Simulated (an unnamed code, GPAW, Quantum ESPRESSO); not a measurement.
# Bands by layer and vacuum level of monolayer ZnBr2

How far below the vacuum do the levels of monolayer ZnBr2 lie, and where along the normal do they sit?

Calculated with the unnamed code, Quantum ESPRESSO 7.5 and GPAW 26.7.0; DFT, PBEsol, plane-wave PAW, default files, scalar-relativistic, in the first sound run; inputs show where later runs differ.

### 1. The structure

Symmetry: C2/m, No. 12, monoclinic system. The conventional cell has a = 6.321 Å, b = 4.281 Å, c = 7.066 Å, α = 90.00°, β = 100.11°, γ = 90.00°. Nearest to Br lie 3 Zn at 2.42 to 2.86 Å. Nearest to Zn lie 6 Br at 2.42 to 2.86 Å. Farther neighbours and most contacts between anions are not listed.

### 2. The crystal that the slab is cut from

The crystal itself, as given and without relaxation, is the reference for what the surface changes.

Input file input.yaml:

```yaml
crystal:
  lattice:
    - [3.1604698777, -2.14053195, 0.0]
    - [3.1604698777, 2.14053195, 0.0]
    - [-1.2406701804, 0.0, 6.9558432287]
  atoms:
    - { symbol: Br, position: [0.733387, 0.733387, 0.208397] }
    - { symbol: Br, position: [0.266613, 0.266613, 0.791603] }
    - { symbol: Zn, position: [0.0, 0.0, 0.0] }
kpoints:
  mp_grid: { grid: [6, 6, 4] }
scf:
  occupations: { method: fermi_dirac, width: 0.02 }
  n_extra_bands: 4
hamiltonian:
  xc: pbesol
  pseudopotentials: { kind: paw }
output:
  forces: true
  stress: true
```

Command:

```
dft run input.yaml --threads 8 --pin off --max-ram 14336MiB --backend cpu --events-out ev --progress --plain --runs-dir out
```

Numbers of over 12 decimals in the logs are rounded to 6 here.

Log:

```text
scf.n_extra_bands = 4 over 13 filled bands (N_el = 26.0): the run solves 17 bands
Engine: dft, aarch64-unknown-linux-gnu
Pseudopotentials: kind: paw
Pseudopotential: Br, paw, valence charge 7, recommended cutoff 420 eV (normal), Br.paw
Pseudopotential: Zn, paw, valence charge 12, recommended cutoff 420 eV (normal), Zn.paw
Functional definition: PBEsol
  exchange = pbesol_x
  correlation = pbesol_c
Crystal: 3 atoms, lattice volume = 94.114 Å³
Basis set: ecut = 420 eV, 1853 PW (Γ), exchange–correlation on 54×54×96 points (8 copies of the dense FFT grid, shifted against one another)
Bands: 17, of which v1, the nominal top of the filled ones, is band 13 counted from 1 (12 counted from 0)
Symmetry: 4 space group operations
Space group: C2/m (ITA 12), of the structure as read, at distance tolerance 4.5e-5 Å
k-points: 47 of 144
Non-local potential: Br, projectors of the file, l = 0: 2, l = 1: 2, l = 2: 2
Non-local potential: Zn, projectors of the file, l = 0: 2, l = 1: 2, l = 2: 3, l = 3: 1
PAW form: soft (Blöchl's): semilocal exchange-correlation on the pseudo side does not see the compensation charge
PAW frozen core: Br, regenerated for the run's functional, and the local potential with it (the file was generated under x = pbe(κ = 0.804, μ = 0.219515), c = pbe(β = 0.066725))
PAW frozen core: Zn, regenerated for the run's functional, and the local potential with it (the file was generated under x = pbe(κ = 0.804, μ = 0.219515), c = pbe(β = 0.066725))
PAW one-centre angular grid: Br, 110 points (default); XC on 64 Gauss nodes
PAW one-centre angular grid: Zn, 590 points (default); XC on 64 Gauss nodes
Initial density: superposition of atomic densities (neutral atoms: chi_scale 0, normalization atom), corrected by the library's trained network
Initial wavefunctions: pseudopotential atomic-orbital guess
Functional: x = pbesol(κ = 0.804, μ = 0.123457), c = pbesol(β = 0.046)
SCF iter   1: F=—  HF=-8756.120408 eV  |F-HF|=—  |Δ(HF+E_count)|=         —  Δρ=2.97e-3  dr2=8.41e-3  ethr=1.77e-3  ⟨swp⟩=6.2  Hψ=4596  notcnv=0
preconditioner: auto → Resta (q_TF=auto, 2.202 Å⁻¹)  ε∞=4.0  [insulator: Δε(μ)=3.038 eV  Ē_g=11.299 eV  σ=0.020 eV  W_gap=1.00  n_scr=20 (ndim 8)  ℏωp=19.5 eV  f_vac=0.189  D(μ)=0.00/eV (n_scr^D=0)  ε∞_Penn≈4.0]
SCF iter   2: F=—  HF=-8756.118652 eV  |F-HF|=—  |Δ(HF+E_count)|=   1.76e-3  Δρ=1.12e-3  dr2=2.04e-3  ethr=3.23e-5  ⟨swp⟩=2.2  Hψ=2006  notcnv=0
SCF iter   3: F=—  HF=-8756.118422 eV  |F-HF|=—  |Δ(HF+E_count)|=   2.30e-4  Δρ=9.20e-4  dr2=5.05e-4  ethr=7.85e-6  ⟨swp⟩=2.0  Hψ=1502  notcnv=0
SCF iter   4: F=—  HF=-8756.118290 eV  |F-HF|=—  |Δ(HF+E_count)|=   1.33e-4  Δρ=2.09e-4  dr2=3.44e-5  ethr=1.94e-6  ⟨swp⟩=2.9  Hψ=1506  notcnv=0
SCF iter   5: F=—  HF=-8756.118311 eV  |F-HF|=—  |Δ(HF+E_count)|=   2.14e-5  Δρ=6.49e-5  dr2=8.26e-6  ethr=1.32e-7  ⟨swp⟩=2.6  Hψ=1377  notcnv=0
SCF iter   6: F=—  HF=-8756.118311 eV  |F-HF|=—  |Δ(HF+E_count)|=   3.17e-7  Δρ=2.00e-5  dr2=3.38e-7  ethr=3.18e-8  ⟨swp⟩=2.3  Hψ=1164  notcnv=0
SCF iter   7: F=-8756.118311 eV  HF=-8756.118311 eV  |F-HF|=1.58e-8  |Δ(HF+E_count)|=   5.09e-7  Δρ=2.59e-6  dr2=8.48e-9  ethr=3.85e-10  ⟨swp⟩=5.1  Hψ=3340  notcnv=0
SCF 1 converged in 7 iterations: F = -8756.118311 eV  dr2 = 8.48e-9
  greatest PAW one-centre occupation: 0.989 electrons in one spin orbital (limit 2), on the Zn atom at site 2 (counted from 0), in its partial waves of l = 2
SCF converged after 7 iterations
Free energy (F): -8756.118311 eV
Harris-Foulkes:  -8756.118311 eV  (|F-HF|=1.58e-8)
Internal energy: -8756.118311 eV  (E = F + TS)
E sigma→0 (E₀):  -8756.118311 eV
Fermi energy:    2.918222 eV
--- Per-component energies (eV) ---
  E_band       = -90.422787
  E_kinetic    = 395.306719
  E_local      = -3183.553534  (includes V_loc(G=0)·N_el)
  E_nonlocal   = 760.215460
  E_hartree    = 1310.326239
  E_xc         = -655.977392
  E_vxc        = -256.657551  (∫ρ·V_xc dr)
  E_paw        = -6200.701026  (= ΣΔE_a)
  E_vpaw       = -426.387113  (= ΣTr[D̂ρ^β])
  E_aug_tail   = -0.000369  (compensation charges beyond the density's cutoff)
  E_ewald      = -1182.716305
  E_core_change = 0.981896  (= ΣΔE_core)
  E_smearing   = -0.000000  (= −TS)
  E_closure    = 0.000000  (closes the sum)
  Σ components = -8756.118311   (vs F -8756.118311, Δ=0.00e0)
--- Forces (eV/Å), atoms counted from 1 ---
  atom   1  Br     0.05733077    -0.00000000    -0.21435405
  atom   2  Br    -0.05733077     0.00000000     0.21435405
  atom   3  Zn    -0.00000000     0.00000000     0.00000000
  max |Σ_I F_I| component: 6.94e-18 eV/Å
--- Stress (GPa, compression-positive) ---
       -2.184166       0.000000       0.278826
        0.000000      -3.247684       0.000000
        0.278826       0.000000      -1.186470
  P = ⅓ Tr σ = -2.2061 GPa (-22.061 kbar)
```

Run time: 1.2 s. Hardware: 8 threads of Arm Neoverse N1, shared host; peak memory 0.46 GiB; 7.2 s of CPU time.

Reading the cycles: dr2 is the Hartree energy of the density residual (eV), the measure of convergence; HF is the Harris–Foulkes estimate of the energy, which meets the free energy F at convergence.

This step gave:

```yaml
free_energy: -8756.1183 eV
fermi_energy: 2.918 eV
gap_by_band_count: 3.066 eV
symmetry_operations: 4
pressure: -2.206 GPa
```

Forces of up to 0.22 eV/Å remain, so this geometry is not at rest at this level. At -2.2 GPa the cell is away from the equilibrium volume of this level: left free, it would shrink.

### 3. Relaxing the atoms

System of this step: ZnBr2. The cell holds 3 atoms: 2 Br and 1 Zn. Its edges and angles: a = 3.817 Å, b = 3.817 Å, c = 17.899 Å, α = 90.0°, β = 90.0°, γ = 68.2°. It derives from ZnBr2. How the cell was made: sheets cut from a layered crystal; 1 sheet. Regions: L1, 1 atom (1 Br); L2, 1 atom (1 Zn); L3, 1 atom (1 Br). Vacuum lies along c.

The cut or typed positions aren't at rest, and spectra shift with geometry, so the relaxation comes first. A dispersion term is on.

Input file input.yaml:

```yaml
crystal:
  lattice:
    - [3.817125473, 0.0, 0.0]
    - [1.416430468, 3.544597524, 0.0]
    - [0.0, 0.0, 17.8991537227]
  atoms:
    - { symbol: Br, position: [0.496203578, 0.496203578, 0.580985776] }
    - { symbol: Zn, position: [0.803720613, 0.803720613, 0.5] }
    - { symbol: Br, position: [0.111237648, 0.111237648, 0.419014224] }
kpoints:
  mp_grid: { grid: [6, 6, 1] }
scf:
  occupations: { method: fermi_dirac, width: 0.02 }
  n_extra_bands: 8
hamiltonian:
  xc: pbesol
  pseudopotentials: { kind: paw }
  dispersion: d3bj
output:
  forces: true
  write_potential: true
  volumetric_format: []
relax:
  f_tol: 0.03
  max_steps: 45
  cell: { fix: [c, alpha, beta] }
```

Log:

```text
[...]
Crystal: 3 atoms, lattice volume = 242.179 Å³
Basis set: ecut = 420 eV, 4795 PW (Γ), exchange–correlation on 54×54×240 points (8 copies of the dense FFT grid, shifted against one another)
Bands: 21, of which v1, the nominal top of the filled ones, is band 13 counted from 1 (12 counted from 0)
Symmetry: 4 space group operations
[...]
k-points: 13 of 36
[...]
SCF iter   1: F=—  HF=-8756.529062 eV  |F-HF|=—  |Δ(HF+E_count)|=         —  Δρ=1.84e-3  dr2=7.23e-3  ethr=1.77e-3  ⟨swp⟩=8.8  Hψ=1913  notcnv=0  defer=2
[...]
SCF iter   7: F=-8756.527199 eV  HF=-8756.527199 eV  |F-HF|=3.73e-9  |Δ(HF+E_count)|=   2.70e-7  Δρ=3.45e-6  dr2=5.79e-8  ethr=3.85e-10  ⟨swp⟩=9.2  Hψ=1972  notcnv=0
SCF 1 converged in 7 iterations: F = -8756.527199 eV  dr2 = 5.79e-8
[...]
relax step   1: F+E_penalty+E_count = -8756.52719859 eV  Δ(F+E_penalty+E_count) = +0.000e0 eV  max|allowed force component| = 2.535e-1 eV/Å  Δτ_max = 0.0000 Å  P = -1.055 GPa  Ω = 242.179 Å³  fix = [c, alpha, beta]  reactions: c -0.490 GPa; alpha -0.071, beta -0.071 GPa/rad  (7 SCF iters, dr2 threshold 1.00e-7 eV, accepted)
Crystal: 3 atoms, lattice volume = 226.739 Å³
Basis set: ecut = 420 eV, 4423 PW (Γ), exchange–correlation on 54×54×240 points (8 copies of the dense FFT grid, shifted against one another)
[...]
iter 1 solved again at ethr=2.41e-5 eV; its pass at ethr=3.10e-3 eV (dr2=6.26e-3 eV) is discarded
[...]
SCF iter   6: F=-8756.629539 eV  HF=-8756.629539 eV  |F-HF|=2.92e-8  |Δ(HF+E_count)|=   8.76e-7  Δρ=3.59e-6  dr2=2.65e-8  ethr=1.15e-9  ⟨swp⟩=11.1  Hψ=1952  notcnv=0
SCF 2 converged in 6 iterations: F = -8756.629539 eV  dr2 = 2.65e-8
relax step   2: F+E_penalty+E_count = -8756.62953939 eV  Δ(F+E_penalty+E_count) = -1.023e-1 eV  max|allowed force component| = 2.426e-1 eV/Å  Δτ_max = 0.0557 Å  P = -0.068 GPa  Ω = 226.739 Å³  energy of the carried Pulay correction = +1.334e-3 eV  fix = [c, alpha, beta]  reactions: c +0.479 GPa; alpha +0.165, beta +0.165 GPa/rad  (6 SCF iters, dr2 threshold 3.00e-7 eV, accepted)
Crystal: 3 atoms, lattice volume = 211.528 Å³
Basis set: ecut = 420 eV, 4079 PW (Γ), exchange–correlation on 54×54×240 points (8 copies of the dense FFT grid, shifted against one another)
[...]
SCF iter   6: F=-8756.695150 eV  HF=-8756.695150 eV  |F-HF|=9.94e-8  |Δ(HF+E_count)|=   3.38e-7  Δρ=9.39e-6  dr2=9.47e-8  ethr=1.15e-9  ⟨swp⟩=12.7  Hψ=2500  notcnv=0
SCF 3 converged in 6 iterations: F = -8756.695150 eV  dr2 = 9.47e-8
relax step   3: F+E_penalty+E_count = -8756.69515016 eV  Δ(F+E_penalty+E_count) = -6.561e-2 eV  max|allowed force component| = 1.287e-1 eV/Å  Δτ_max = 0.0710 Å  P = +0.198 GPa  Ω = 211.528 Å³  energy of the carried Pulay correction = +2.737e-3 eV  fix = [c, alpha, beta]  reactions: c +0.137 GPa; alpha +0.206, beta +0.206 GPa/rad  (6 SCF iters, dr2 threshold 3.00e-7 eV, accepted)
[...]
relax step   4: F+E_penalty+E_count = -8756.75475522 eV  Δ(F+E_penalty+E_count) = -5.961e-2 eV  max|allowed force component| = 2.617e-2 eV/Å  Δτ_max = 0.0872 Å  P = +0.027 GPa  Ω = 209.828 Å³  energy of the carried Pulay correction = +2.900e-3 eV  fix = [c, alpha, beta]  reactions: c +0.054 GPa; alpha +0.041, beta +0.041 GPa/rad  (7 SCF iters, dr2 threshold 3.00e-7 eV, accepted)
[...]
relax step   5: F+E_penalty+E_count = -8756.75502943 eV  Δ(F+E_penalty+E_count) = -2.742e-4 eV  max|allowed force component| = 4.693e-2 eV/Å  Δτ_max = 0.0267 Å  P = +0.089 GPa  Ω = 209.260 Å³  energy of the carried Pulay correction = +2.954e-3 eV  fix = [c, alpha, beta]  reactions: c +0.103 GPa; alpha -0.019, beta -0.019 GPa/rad  (9 SCF iters, accepted)
[...]
relax step   6: F+E_penalty+E_count = -8756.75547852 eV  Δ(F+E_penalty+E_count) = -4.491e-4 eV  max|allowed force component| = 6.485e-3 eV/Å  Δτ_max = 0.0098 Å  P = -0.009 GPa  Ω = 209.628 Å³  energy of the carried Pulay correction = +2.919e-3 eV  fix = [c, alpha, beta]  reactions: c -0.017 GPa; alpha -0.001, beta -0.001 GPa/rad  (5 SCF iters, dr2 threshold 1.38e-7 eV, accepted)
Basis set: ecut = 420 eV, 4099 PW (Γ), exchange–correlation on 50×50×240 points (8 copies of the dense FFT grid, shifted against one another)
[...]
SCF iter   1: F=—  HF=-8756.752927 eV  |F-HF|=—  |Δ(HF+E_count)|=         —  Δρ=1.14e-4  dr2=6.11e-6  ethr=7.88e-6  ⟨swp⟩=3.4  Hψ=2669  notcnv=0
eigensolver tolerance schedule: the retry pair's looser diagonalisation over-reported the residual by 333.99 of it (diagonalisation noise at 5.70 of the residual, at the tolerance the schedule requests for it); recorded, not acted on — ethr = c·dr2/N_el stays at c = 1.0e-1
[...]
SCF iter   2: F=—  HF=-8756.753149 eV  |F-HF|=—  |Δ(HF+E_count)|=   2.23e-4  Δρ=1.03e-4  dr2=9.09e-6  ethr=2.35e-8  ⟨swp⟩=2.8  Hψ=611  notcnv=0
[...]
SCF iter   8: F=-8756.753267 eV  HF=-8756.753267 eV  |F-HF|=1.82e-12  |Δ(HF+E_count)|=   3.79e-9  Δρ=7.56e-9  dr2=1.15e-13  ethr=1.00e-12  ⟨swp⟩=5.8  Hψ=1362  notcnv=0
SCF 7 converged in 8 iterations: F = -8756.753267 eV  dr2 = 1.15e-13
[...]
relax step   7: F+E_penalty+E_count = -8756.75326675 eV  Δ(F+E_penalty+E_count) = +2.212e-3 eV  max|allowed force component| = 5.797e-3 eV/Å  Δτ_max = 0.0000 Å  P = -0.012 GPa  Ω = 209.628 Å³  fix = [c, alpha, beta]  reactions: c -0.018 GPa; alpha -0.001, beta -0.001 GPa/rad  stress off target by 1.59e-2 GPa on what of the cell is left free  SCF on the basis re-selected at this cell (its energy is not comparable with the rows above)  (8 SCF iters)
basis re-selected at this cell: Δ(F+E_penalty+E_count) = +2.212e-3 eV, ΔP = -0.003 GPa vs the last step (what re-selecting the basis moved, of the pressure what is left beyond the Pulay correction that the steps carried, after the strain that the cell walked since its last selection, with what the two solves' SCF thresholds leave and, on support functions, any second-order correction that the steps lacked; it is no measure of the basis error at this ecutwfc). The dense FFT grid was sized anew with the basis: this SCF ran on 25×25×120 points, the steps before it on 27×27×120, so part of this shift can come from that change (see relax.cell in the input reference). [rest of the remark cut]
SCF converged after 8 iterations
an eigenvalue changed by more than its tolerance at an iteration that met the thresholds in force, so the SCF went on 1 time: the last check found none over its tolerance
Free energy (F): -8756.753267 eV
[...]
Internal energy: -8756.753267 eV  (E = F + TS)
E sigma→0 (E₀):  -8756.753267 eV
Fermi energy:    -1.360760 eV
[...]
--- Forces (eV/Å), atoms counted from 1 ---
  atom   1  Br     0.00079895     0.00054111    -0.00579746
  atom   2  Zn     0.00000000     0.00000000     0.00000000
  atom   3  Br    -0.00079895    -0.00054111     0.00579746
  max |Σ_I F_I| component: 8.67e-19 eV/Å
--- Stress (GPa, compression-positive) ---
       -0.005362       0.007110       0.001810
        0.007110      -0.011045       0.001226
        0.001810       0.001226      -0.018229
  P = ⅓ Tr σ = -0.0115 GPa (-0.115 kbar)
--- Band table (eV; the first three rows and the last of 13) ---
  k-point 0: bands = [... 9 lower, -3.4234, -3.4187, -3.1044, -3.1008, 0.6225, 2.3477, 3.5374, 3.5933, ... 4 higher]
  k-point 1: bands = [... 9 lower, -4.0101, -3.9488, -3.8509, -3.1088, 1.3983, 3.1055, 3.7729, 3.9281, ... 4 higher]
  k-point 2: bands = [... 9 lower, -4.9301, -4.4884, -3.7284, -3.2573, 0.8977, 3.1907, 4.4034, 4.9194, ... 4 higher]
  k-point 12: bands = [... 9 lower, -4.9914, -4.7754, -3.6607, -3.3446, 0.3636, 3.1198, 4.5076, 4.7015, ... 4 higher]
--- Relaxed structure (6 steps of the walk, 6 accepted, 1 SCFs on fresh bases) ---
  F+E_penalty+E_count = -8756.75326675 eV   max|allowed force component| = 5.797e-3 eV/Å   (the final SCF, on the basis selected at the relaxed cell)
  cell:  # Å, volume = 209.6283 Å³
    - [3.667230, 0.261988, 0]
    - [1.604091, 3.308187, 0]
    - [0, 0, 17.8991537227]
  atoms:
    - { symbol: Br, position: [0.470331, 0.470331, 0.582606] }
    - { symbol: Zn, position: [0.803720613, 0.803721, 0.500000] }
    - { symbol: Br, position: [0.137110, 0.137110, 0.417394] }
```

Wall time 7.7 s (8 threads); peak memory 0.63 GiB; 51 s of CPU time.

Relaxation path:

| step | energy less that of the first step (eV) | largest force component (eV/Å) | pressure (GPa) | volume (Å³) |
| --- | --- | --- | --- | --- |
| 1 | 0.0000 | 0.2535 | -1.05 | 242.18 |
| 2 | -0.1023 | 0.2426 | -0.07 | 226.74 |
| 3 | -0.1680 | 0.1287 | 0.20 | 211.53 |
| 4 | -0.2276 | 0.0262 | 0.03 | 209.83 |
| 5 | -0.2278 | 0.0469 | 0.09 | 209.26 |
| 6 | -0.2283 | 0.0065 | -0.01 | 209.63 |
| 7* | -0.2261 | 0.0058 | -0.01 | 209.63 |

Relaxation steps marked * repeat the geometry before them on a plane-wave basis chosen anew for their cell, so energy and pressure can jump there.

The run keeps the 4 symmetry operations that it works with, so distortions that break them were not tested.

| cell as run | before | after | change |
| --- | --- | --- | --- |
| a (Å) | 3.817 | 3.677 | -3.7 % |
| b (Å) | 3.817 | 3.677 | -3.7 % |
| γ (°) | 68.22 | 60.05 | -12.0 % |

The atoms that moved most (Å, along periodic axes as changes of fractional coordinates times the final cell, across vacuum about the mean position):

| atom | dx | dy | dz | length |
| --- | --- | --- | --- | --- |
| Br1 | -0.136 | -0.092 | 0.029 | 0.167 |
| Br3 | 0.136 | 0.092 | -0.029 | 0.167 |

The relaxed structure:

```xyz
3
Lattice="3.6672 0.2620 0.0000 1.6041 3.3082 0.0000 0.0000 0.0000 17.8992" Properties=species:S:1:pos:R:3
Br    2.4793    1.6792   10.4282
Zn    4.2367    2.8694    8.9496
Br    0.7228    0.4895    7.4710
```

Numbers from this step:

- free energy: -8756.7533 eV
- Fermi energy: -1.361 eV
- pressure: -0.01155 GPa
- gap on the k-mesh: 3.464 eV
- ionisation potential, upper face: 6.884 eV
- upper vacuum level less the lowest empty level (Kohn–Sham affinity): 3.420 eV
- ionisation potential, lower face: 6.884 eV

The relaxation ends with a largest force component of 0.0058 eV/Å.

[end of part 1 of 8]

[Logs are printed without paths, hosts, clocks, repeated set-up lines and the standing remarks that a program may print on its own settings, such as how far it seeks lower states.]

[Hosts, paths, dates, database ids (printed as entryN), source tags and the programs' standing remarks are cut or masked in the printed files.]

[Maps of the electrostatic potential energy from the unnamed code leave out the sawtooth potential of an applied field or a dipole correction, so their vacuum need not be flat; work functions include it.]
